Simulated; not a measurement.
# Poole–Frenkel emission from hydrogen on an oxygen site in quartz: barrier lowering and rate enhancement

An electron trapped in an insulator can stay there for a very long time, until a strong field helps it out. How strongly the field helps decides how long stored charge lasts and how steeply leakage rises with voltage. The case here is a hydrogen atom on an oxygen site in crystalline α-quartz. The trap is neutral when it holds the electron and positive once it has lost it. How far does the field lower the barrier, and how much faster is emission when counted in one dimension and in three?

The first attempt below contains an error in the barrier lowering. A check exposes it, and it is corrected before the rates are worked out.

## The trap

| quantity | symbol | value | unit | origin |
| --- | --- | --- | --- | --- |
| depth of the level from the conduction-band edge | $E_T$ | 2.02 | eV | computed [1] |
| charge left behind by the emitted electron, in size | $Z$ | 1 | e | from the cell |
| electronic dielectric constant of the host (geometric mean of the principal values) | $\varepsilon_\infty$ | 2.50 | – | computed [2] |
| electric field | $F$ | 2 | MV/cm | chosen condition |
| temperature | $T$ | 400 | K | chosen condition |
| attempt-to-escape frequency | $\nu$ | 10 | THz | assumed value |

[1] Computed: unnamed code, plane-wave PAW DFT, PBEsol; total energies of defect supercells, corrected by the Ewald point-charge term and potential alignment at far atoms.

[2] Computed: unnamed code, plane-wave PAW DFPT, PBEsol; dielectric tensors, Born charges and zone-centre modes of the host.

Constants: $e^2/4\pi\varepsilon_0$ = 14.4 eV Å; $k_B$ = 8.6173×10⁻⁵ eV/K.

The starting structure of one or more of the runs came from the Materials Project. The defect has two levels in the gap:

All equilibrium levels of this defect inside the gap (computed: unnamed code, plane-wave PAW DFT, PBEsol; total energies of defect supercells, corrected by the Ewald point-charge term and potential alignment at far atoms):

| level | above the valence edge (eV) |
| --- | --- |
| (+1/0) | 3.70 |
| (0/−1) | 3.78 |

Only the lower one, (+1/0), concerns us. An electron emitted from the (0/−1) level leaves a neutral centre with no Coulomb tail, and so shows no Poole–Frenkel effect.

The charge states (cell of 72 atoms), each on the structure used for its energy: total moment, finite-size correction, largest shift of an atom from the unrelaxed defect cell, the five atoms nearest to the defect's centre, number of atoms over which the highest filled and the lowest empty level spread (computed: unnamed code, plane-wave PAW DFT, PBEsol; total energies of defect supercells, corrected by the Ewald point-charge term and potential alignment at far atoms):

| charge | moment (μB) | correction (eV) | largest shift (Å) | nearest atoms (Å) | highest filled (atoms) | lowest empty (atoms) |
| --- | --- | --- | --- | --- | --- | --- |
| +1 | 0 | 0.330 | 0.262 | H 0.20, Si 1.68, Si 1.73, O 2.42, O 2.56 | 28.5 | 6.53 |
| 0 | 1.00 | 0 | 0.257 | H 0.21, Si 1.74, Si 1.79, O 2.61, O 2.73 | 5.55 | 5.75 |

The moments in this table were imposed. The distances show the surrounding oxygen atoms closer to the centre in the positive state, so the lattice does respond to emission.

## The barrier top

Far from the defect, the crystal is treated as a uniform dielectric and the ionised trap as a fixed point charge. Let $\theta$ be the angle from the direction in which the field pushes the electron. Its potential energy is

$$U(r,\theta)=-\frac{Ze^2}{4\pi\varepsilon_0\varepsilon r}-eFr\cos\theta .$$

Escape is assumed to follow a straight ray from the trap. Setting $\partial U/\partial r=0$ gives the top of the barrier:

$$r_m=\sqrt{\frac{Ze}{4\pi\varepsilon_0\varepsilon F\cos\theta}} .$$

The electronic constant $\varepsilon_\infty$ is used for $\varepsilon$, on the argument that the electron passes before the ions respond. Since 1 MV/cm is $10^{-2}$ V/Å, the field is

$$F=2\times10^{-2}=0.02000\ \text{V/Å}.$$

Along the field, $\cos\theta=1$ and

$$r_m=\sqrt{\frac{1\times14.400}{2.50\times0.02000}}=17.0\ \text{Å}.$$

This is far beyond the nearest atoms in the table, which supports the use of a point charge in a continuum.

## First attempt at the lowering

For field-assisted emission over a barrier, the square-root law is taken as

$$\Delta E=\sqrt{\frac{Ze^3F}{4\pi\varepsilon_0\varepsilon}}
=\sqrt{\frac{1\times14.400\times0.02000}{2.50}}=0.3394\ \text{eV}.$$

In units of the thermal energy this is

$$x=\frac{\Delta E}{k_BT}=\frac{0.3394}{8.6173\times10^{-5}\times400}=9.846 .$$

## The check and the fault

The lowering must equal the depth of $U$ at the barrier top, measured from the zero-field escape energy. At $r_m$ the Coulomb term and the field term are equal, each about −0.34 eV. Their sum is about −0.68 eV, twice the lowering just found.

The law used above is Schottky's, for an electron leaving a metal surface. There the attracting charge is an image that recedes as the electron moves away, and the potential energy is $-e^2/(16\pi\varepsilon_0\varepsilon r)$. The ionised trap stays where it is, and its attraction has four times that coefficient for $Z=1$. For any attraction $-A/r$ the lowering is $2\sqrt{AeF}$, so a fourfold $A$ doubles it.

## The corrected lowering

Putting $r_m$ into $U$ gives, for any forward direction,

$$\Delta E(\theta)=\beta\sqrt{F\cos\theta},\qquad
\beta=\sqrt{\frac{Ze^3}{\pi\varepsilon_0\varepsilon}} .$$

Along the field,

$$\Delta E=2\sqrt{\frac{1\times14.400\times0.02000}{2.50}}=0.679\ \text{eV},$$

$$x=\frac{0.679}{8.6173\times10^{-5}\times400}=19.70 .$$

The barrier in this direction falls from 2.02 to 1.34 eV.

## The rate in one and three dimensions

If every electron left along the field, the rate would grow by

$$g_{1D}=e^x=e^{19.70}=3.59\times10^8 .$$

In three dimensions, the forward directions are averaged and the backward half keeps its zero-field rate. With $s=\sqrt{\cos\theta}$,

$$g=\frac12+\int_0^1 s\,e^{xs}\,ds
=\frac12+e^x\left(\frac1x-\frac1{x^2}\right)+\frac1{x^2}.$$

For $x\gg1$ the leading term is

$$g_{3D}\approx\frac{e^x}{x}=\frac{e^{19.70}}{19.70}=1.82\times10^7 .$$

With the assumed attempt frequency, the emission time without field is

$$\tau_0=\frac{e^{E_T/k_BT}}{\nu}
=\frac{\exp\left[2.02/(8.6173\times10^{-5}\times400)\right]}{10\times10^{12}\ \text{s}^{-1}}
=2.82\times10^{12}\ \text{s},$$

and in the field

$$\tau_F=\frac{\tau_0}{g_{3D}}=\frac{2.82\times10^{12}}{1.82\times10^7}=1.55\times10^5\ \text{s}.$$

Within the model, a wait of roughly ninety thousand years shrinks to about two days.

## Against the full angular average

The reference is the average over all directions, evaluated numerically. It can be repeated by applying Simpson's rule to the integral over $s$, with steps refined until the third figure is steady, and adding one half.

| quantity | this estimate | held against | unit | estimate less reference |
| --- | --- | --- | --- | --- |
| one-dimensional enhancement against the angular average | 3.59×10⁸ | 1.73×10⁷ (a) | – | +3.42×10⁸ (factor 21) |
| leading three-dimensional term against the angular average | 1.82×10⁷ | 1.73×10⁷ (a) | – | +9.0×10⁵ (+5.2 %) |

(a) Numerical average of exp(x√cos θ) over all directions, the backward half counted as one.

The one-dimensional law is too high by a factor of 21 because it gives every direction the full lowering, while only a narrow cone around the field receives nearly all of it. The leading three-dimensional term is 5.2 % too high. The closed form shows why: the omitted term $-e^x/x^2$ has $1/x$ of the size of the leading one, about one twentieth.

Both comparisons test the averaging only. The reference rests on the same potential and the same inputs, so it cannot show whether the trap in a real crystal obeys the law.

## How far the numbers hold for quartz

The largest doubt in the enhancement is the dielectric constant. Quartz is polar, and the full calculation puts its static constant at nearly twice the electronic one. A slower electron would feel more of this screening. With a constant twice as large, the lowering would shrink by about 30 % and the three-dimensional enhancement by a factor of a few hundred.

The emission times are much less certain, because they depend exponentially on the depth. At this temperature, an error of 0.1 eV changes them by a factor of nearly twenty. The functional used understates the gap and spreads defect states too widely, so the depth describes this level of theory and not the real crystal. A capture barrier from the lattice relaxation would lengthen both times further. The enhancement does not contain the depth, so an error in the depth leaves it unchanged; its dielectric constant, however, comes from the same functional.

Phonon-assisted tunnelling through the barrier is also left out. It would speed up emission, and it overtakes the process described here at high field and low temperature, where the logarithm of its rate grows as $F^2$.

## What the comparison says of quartz

The field lowers the barrier by 0.679 eV. Emission speeds up by $3.59\times10^8$ in the one-dimensional law and by $1.73\times10^7$ in the full angular average. The large gap between the two, and the close agreement of the leading term with the average, have the same origin: $x$ is large, because the field is strong and quartz screens weakly at electronic speed. Since $x$ varies as $\varepsilon^{-1/2}$, a more polarisable oxide at the same field and temperature would show a smaller one-dimensional excess and a less accurate leading term.

Measured cost of this study's runs, whether or not they are used above:

| run | level | formula | atoms | charge | k-mesh | cutoff | hardware | runs | wall time |
| --- | --- | --- | --- | --- | --- | --- | --- | --- | --- |
| relaxation of atoms | PBEsol | Si24HO47; SiO2 | 18 to 72 | -1 to 0 | 1×1×1 to 2×2×1 | 420 eV | 8 threads of Arm Neoverse V2, shared host | 4 | 2.6 s to 2.7 min each |
| relaxation of atoms | PBEsol, spin-polarised | Si24HO47 | 72 | 0 to +2 | 1×1×1 | 420 eV | 8 threads of Arm Neoverse V2, shared host | 2 | 94 s to 4.6 min each |
| relaxation of atoms | PBEsol | Si24HO47 | 72 | +1 | 1×1×1 | 420 eV | 8 threads of Arm Neoverse V2, overloaded host | 1 | 2.6 min |
| SCF and bands | PBEsol | SiO2 | 9 | 0 | 7×7×5 | 420 eV | 8 threads of Arm Neoverse V2, shared host | 2 | 9.4 to 13 s each |
| SCF, from a saved state | PBEsol | Si24HO47 | 72 | -1 to +1 | 2×2×2 | 420 eV | 8 threads of Arm Neoverse V2, shared host | 2 | 47 to 52 s each |
| SCF, from a saved state | PBEsol, spin-polarised | Si24HO47 | 72 | 0 | 2×2×2 | 420 eV | 8 threads of Arm Neoverse V2, shared host | 3 | 1.9 to 2 min each |
| SCF and fields at the nuclei, from a saved state | PBEsol, spin-polarised | Si24HO47 | 72 | 0 to +2 | 2×2×2 | 420 eV | 8 threads of Arm Neoverse V2, shared host | 2 | 1.8 to 2.8 min each |
| SCF | PBEsol | SiO2 | 9 to 72 | 0 | 1×1×1 to 7×7×5 | 420 eV | 8 threads of Arm Neoverse V2, shared host | 3 | 1.4 to 7.3 s each |
| place-levels (post-processing) | PBEsol | Si24HO47 | 72 | 0 | – | – | 8 threads of Arm Neoverse V2, shared host | 1 | 0.8 s |
| cell relaxation | PBEsol | SiO2 | 9 | 0 | 7×7×5 | 420 eV | 8 threads of Arm Neoverse V2, shared host | 1 | 8.7 s |
| DFPT phonons | PBEsol | SiO2 | 9 | 0 | 6×6×5 | 420 eV | 8 threads of Arm Neoverse V2, shared host | 1 | 56 s |
| cell relaxation | PBE | SiO2 | 9 | 0 | 7×7×5 | 420 eV | 32 threads of Arm Neoverse V2, shared host | 1 | 4 s |
| DFPT phonons | PBEsol | SiO2 | 9 | 0 | 6×6×5 | 420 eV | 32 threads of Arm Neoverse V2, shared host | 1 | 15 s |
| relaxation of atoms and bands | PBE | SiO2 | 54 | 0 | 2×2×2 | 420 eV | 1 × NVIDIA GB200 with 32 threads of Arm Neoverse V2, shared host | 1 | 8.7 s |
| cell relaxation | r2SCAN | SiO2 | 6 | 0 | 7×7×10 | 500 eV | 4 threads of Arm Neoverse V1, shared host | 1 | 8.7 s |
| DFPT phonons | PBEsol | SiO2 | 6 | 0 | 6×6×9 | 420 eV | 4 threads of Arm Neoverse V1, shared host | 1 | 37 s |
| relaxation of atoms | r2SCAN | SiO2 | 24 | 0 | 1×1×1 | 500 eV | 4 threads of Arm Neoverse V1, shared host | 2 | 3.1 to 8.7 s each |
| relaxation of atoms and bands | r2SCAN | SiO2 | 12 | 0 | 1×1×2 | 500 eV | 4 threads of Arm Neoverse V1, shared host | 1 | 8.3 s |
| relaxation of atoms | PBEsol, spin-polarised | O | 2 | 0 | 1×1×1 | 420 eV | 1 thread of Arm Neoverse V2, shared host | 1 | 1.8 min |
| relaxation of atoms | PBEsol | H | 2 | 0 | 1×1×1 | 420 eV | 1 thread of Arm Neoverse V2, shared host | 1 | 14 s |

Each time is that of one step. Some steps read the files of earlier runs, which need not all be listed here.
